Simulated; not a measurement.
## Starting-point dependence of the GW gap of LaNbO4 (C2/c)

How much of the starting functional survives in the G0W0 gap of LaNbO4 (C2/c)?

Calculated with an electronic-structure code; G0W0 on several functionals, plane waves, PAW.

Report form: the programs' logs are mostly left out.

In doubt: masses and optical values from hybrid runs of this build are listed as unsure (steps 3, 4), which bears on the screening that GW takes from such a start.

**1. Starting point**

It takes space group C2/c (No. 15, monoclinic). The conventional cell has a = 7.342 Å, b = 11.519 Å, c = 5.201 Å, α = 90.00°, β = 130.91°, γ = 90.00°. Nearest to La lie 8 O at 2.45 to 2.55 Å. Nearest to Nb lie 4 O at 1.85 to 1.91 Å. O has 1 Nb at 1.85 Å and 2 La at 2.45 to 2.52 Å nearest. Nearest to O lie 2 Nb at 1.91 to 2.50 Å and 2 La at 2.49 to 2.55 Å. Farther neighbours and most contacts between anions are not listed.

Geometry: measured cell, ions relaxed with LDA. The runs that relaxed it are not among those shown. Spin-orbit coupling is left out unless a step names it. The default PAW set here is soft_2. Its files were made with PBE.

**2. G0W0 on LDA**

Now the one-shot GW correction: screening in the RPA, then the self-energy of the levels asked for.

This step: G0W0 on LDA, plane waves, PAW.

Contents of input.yaml:

```yaml
crystal:
  lattice:
    - [3.6708003299, -5.7595, 0.0]
    - [3.6708003299, 5.7595, 0.0]
    - [-3.4059400324, 0.0, 3.931042379]
  atoms:
    - { symbol: La, position: [0.6299844719, 0.3700155281, 0.25] }
    - { symbol: La, position: [0.3700155281, 0.6299844719, 0.75] }
    - { symbol: Nb, position: [0.1021045416, 0.8978954584, 0.25] }
    - { symbol: Nb, position: [0.8978954584, 0.1021045416, 0.75] }
    - { symbol: O, position: [0.0552478889, 0.6492337013, 0.3415243402] }
    - { symbol: O, position: [0.3507662987, 0.9447521111, 0.1584756598] }
    - { symbol: O, position: [0.9447521111, 0.3507662987, 0.6584756598] }
    - { symbol: O, position: [0.6492337013, 0.0552478889, 0.8415243402] }
    - { symbol: O, position: [0.7953590848, 0.7316029856, 0.8130016407] }
    - { symbol: O, position: [0.2683970144, 0.2046409152, 0.6869983593] }
    - { symbol: O, position: [0.2046409152, 0.2683970144, 0.1869983593] }
    - { symbol: O, position: [0.7316029856, 0.7953590848, 0.3130016407] }
kpoints:
  mp_grid: { grid: [4, 4, 4] }
hamiltonian:
  xc: lda
scf:
  occupations: { method: fixed }
gw:
  n_empty_bands: 355
  ecut_chi: 96
  qp_bands: [v4, c4]
  qp_kpoints: band_edges
  screening: { model: contour_deformation }
```

The run is started by

```bash
dft run input.yaml --threads 24 --pin off --max-ram 82944MiB --backend cuda --events-out ev --progress --plain --runs-dir out --devices 1 --max-vram 78GiB
```

Run time: 21 s. Hardware: 1 × NVIDIA GB200 (shared by 2 runs) with 24 threads of Arm Neoverse V2, shared host; peak memory 2.3 GiB; 71 s of CPU time.

This step gave:

- bands summed: 403
- RPA ε∞ on this mesh (eigenvalues): 4.502, 4.616, 5.023
- plane waves in the screening matrix: 357
- q-points in the mesh: 64
- G0W0 gap on the mesh: 5.310 eV
- k of the valence top: 0, 0, 0
- k of the conduction bottom: -0.5, -0.5, 0
- starting gap on the mesh: 3.660 eV
- Z at the valence top: 0.7482
- Z at the conduction bottom: 0.7980
- least direct G0W0 gap on the computed points: 5.456 eV

The gap on the mesh goes from 3.66 eV to 5.31 eV, a correction of +1.65 eV. Between the two edge states, bare exchange in place of the xc potential would open the gap by 11.09 eV, and correlation takes back 9.44 eV.

**3. G0W0 on HSE06**

One-shot GW remembers its start. Another functional's orbitals and levels show by how much.

This step: G0W0 on HSE06, plane waves, PAW.

Changes to input.yaml since step 2:

```diff
@@ -21,3 +21,3 @@
 hamiltonian:
-  xc: lda
+  xc: hse06
 scf:
```

Wall time 68 s (1 × NVIDIA GB200 (shared by 2 runs) with 24 threads); peak memory 3.1 GiB.

Numbers from this step:

| Property | Result |
| --- | --- |
| bands summed | 403 |
| RPA ε∞ on this mesh (eigenvalues) | 3.576, 3.649, 3.919 |
| plane waves in the screening matrix | 357 |
| q-points in the mesh | 64 |
| G0W0 gap on the mesh | 5.745 eV |
| k of the valence top | 0, 0, 0 |
| k of the conduction bottom | -0.5, -0.5, 0 |
| starting gap on the mesh | 5.235 eV |
| Z at the valence top | 0.7853 |
| Z at the conduction bottom | 0.8283 |
| least direct G0W0 gap on the computed points | 5.905 eV |

Against the run with 4×4×4 mesh, 355 empty bands, screening to 96 eV on LDA, the gap moves by +0.43 eV, while the start moved by +1.58 eV.

**4. G0W0 on PBE0**

This step: G0W0 on PBE0, plane waves, PAW.

Changes to input.yaml since step 3:

```diff
@@ -21,3 +21,3 @@
 hamiltonian:
-  xc: hse06
+  xc: pbe0
 scf:
```

The job ended after 59 s (1 × NVIDIA GB200 (shared by 2 runs) with 24 threads; peak memory 3.1 GiB).

Numbers from this step:

```
bands summed                                 : 403
RPA ε∞ on this mesh (eigenvalues)            : 3.407, 3.473, 3.713
plane waves in the screening matrix          : 357
G0W0 gap on the mesh                         : 5.968 eV
k of the valence top                         : 0, 0, 0
k of the conduction bottom                   : -0.5, -0.5, 0
starting gap on the mesh                     : 5.997 eV
least direct G0W0 gap on the computed points : 6.129 eV
```

Against the run with 4×4×4 mesh, 355 empty bands, screening to 96 eV on HSE06, the gap moves by +0.22 eV, while the start moved by +0.76 eV.

**5. The starts together**

All on the 4×4×4 mesh with 355 empty bands and screening to 96 eV. Times are wall times on 1 × NVIDIA GB200 (shared by 2 runs) with 24 threads of Arm Neoverse V2, shared host, good to a factor of about two.

| start | starting gap (eV) | shift (eV) | G0W0 gap (eV) | RPA ε∞ (harmonic mean) | Z (valence, conduction) | time |
| --- | --- | --- | --- | --- | --- | --- |
| LDA | 3.66 | +1.65 | 5.31 | 4.70 | 0.75, 0.80 | 21 s |
| HSE06 | 5.23 | +0.51 | 5.74 | 3.71 | 0.79, 0.83 | 68 s |
| PBE0 | 6.00 | −0.03 | 5.97 | 3.53 | 0.80, 0.84 | 59 s |

The parts of the quasiparticle energy at the two band edges (eV; QP = start + Σx + Σc − Vxc):

| run | edge | start | Σx | Σc | Vxc | Z | QP |
| --- | --- | --- | --- | --- | --- | --- | --- |
| LDA | valence top | 8.63 | -25.83 | 4.53 | -21.07 | 0.75 | 8.40 |
| LDA | conduction bottom | 12.28 | -11.75 | -4.91 | -18.09 | 0.80 | 13.71 |
| HSE06 | valence top | 7.98 | -25.98 | 4.23 | -22.04 | 0.79 | 8.26 |
| HSE06 | conduction bottom | 13.21 | -11.40 | -4.54 | -16.73 | 0.83 | 14.01 |
| PBE0 | valence top | 7.58 | -25.98 | 4.10 | -22.44 | 0.80 | 8.14 |
| PBE0 | conduction bottom | 13.58 | -11.36 | -4.42 | -16.31 | 0.84 | 14.11 |

For a hybrid start, Vxc holds its share of exact exchange.

**6. Outcome**

| Quantity | Value |
| --- | --- |
| G0W0@LDA | 5.31 eV (start 3.66 eV) |
| G0W0@HSE06 | 5.74 eV (start 5.23 eV) |
| G0W0@PBE0 | 5.97 eV (start 6.00 eV) |
| known limits | not at the basis limit; f levels unsure; no spin-orbit coupling |

The starting gaps span 2.34 eV and the G0W0 gaps 0.66 eV. Between LDA and PBE0, 0.66 eV of the 2.34 eV survives, 28 %. PBE0 screens less than LDA (ε∞ 3.53 against 4.70). Of the 0.66 eV by which its G0W0 gap is higher, the correlation part gives +0.92 eV, and exchange with the one-particle terms, which follow the orbitals, −0.26 eV. The smallest correction, −0.03 eV, is on PBE0, the start nearest to reproducing itself. Bands and cutoff are finite, so the gap is not at the basis limit. The miss can reach some tenths of an eV and take either sign; the mesh is an error of its own. Empty 4f levels lie among the conduction bands. Their place in the start is unsure; it enters the screening, and the edge itself where they lie low. The many-body steps are scalar-relativistic: spin-orbit coupling is not in them.

[Paths, hosts, dates, memory and timing lines, banners, echoed tables and standing remarks are left out of the program output.]

[Logs are printed without paths, hosts, clocks, repeated set-up lines and the standing remarks that a program may print on its own settings, such as how far it seeks lower states.]

[Runs of the session that timed out or met a known fault of the program may be left out.]

[Cells called generated may have been cut or substituted from an entry of the Crystallography Open Database or the Materials Project.]

[Hosts, paths, dates, database ids (printed as entryN), source tags and the programs' standing remarks are cut or masked in the printed files.]
